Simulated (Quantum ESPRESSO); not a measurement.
## MnSb: energy over the lowest, ferro ++ against volume, fitted and tested on a withheld row

System: MnSb, 2 Mn and 2 Sb in the cell, space group P6_3/mmc. From the study “MnSb: magnetism against volume”.

Method: PBE; plane waves with GBRV 1.5 PBE potentials (Quantum ESPRESSO 7.5). Settings shared by all rows: cutoff 544.23 eV, 8×8×8 k-mesh, fermi-dirac occupations, smearing width 0.05 eV.

The table, with one value held back:

| volume (factor) | energy over the lowest, ferro ++ (meV an atom) |
| --- | --- |
| 0.92 | 4.63 |
| 0.96 | 0.00 |
| 1 | ? |
| 1.04 | 28.04 |
| 1.08 | 55.62 |

**Question.** Choose a law, fit it, and give the withheld energy over the lowest, ferro ++ (volume = 1 factor).

**Law.** Energy against volume follows the Birch–Murnaghan form, which is a polynomial in the Eulerian strain: second order (which fixes B′ at 4), a parabola in t = (V/1)^(−2/3) − 1. In symbols, E = c0 + c1 t + c2 t², with energy over the lowest, ferro ++ in meV an atom.

**Fit.** Least squares on 4 rows gives c0 = 8.716, c1 = -534.768 and c2 = 8087.91.

| volume (factor) | t | computed | fit | computed − fit |
| --- | --- | --- | --- | --- |
| 0.92 | 0.057162 | 4.63 | 4.575 | 0.055 |
| 0.96 | 0.027588 | 0.00 | 0.118 | -0.118 |
| 1.04 | -0.025808 | 28.04 | 27.905 | 0.135 |
| 1.08 | -0.050013 | 55.62 | 55.692 | -0.072 |

The slope vanishes at t = 0.03306, so the minimum lies at V = 1 × (1 + t)^(−3/2) = 0.9524. That is the minimum of this magnetic state alone.

Shape and fractional positions are held, so this modulus can lie above that of a cell free to relax.

**Prediction.** At volume = 1 factor, t = 0, so the law predicts 8.716 meV an atom. The computed value is 8.60 meV an atom, 0.116 below the prediction. The row lies between fitted rows, so this is an interpolation.

Measured cost of this study's runs, whether or not they are used above (Quantum ESPRESSO's pw.x, SCF, MnSb, 4 atoms, k-mesh 8×8×8, cutoff 544.2 eV), all on 2 MPI ranks of AMD EPYC 9R45 (Zen 5), shared host:

| level | runs | wall time |
| --- | --- | --- |
| PBE, spin-polarised | 10 | 49 to 87 s each |
| PBE | 5 | 24 to 30 s each |

[Hosts, paths, dates, database ids (printed as entryN), source tags and the programs' standing remarks are cut or masked in the printed files.]

[Where a cell is said to come from a database of computed structures, the database is the Materials Project.]
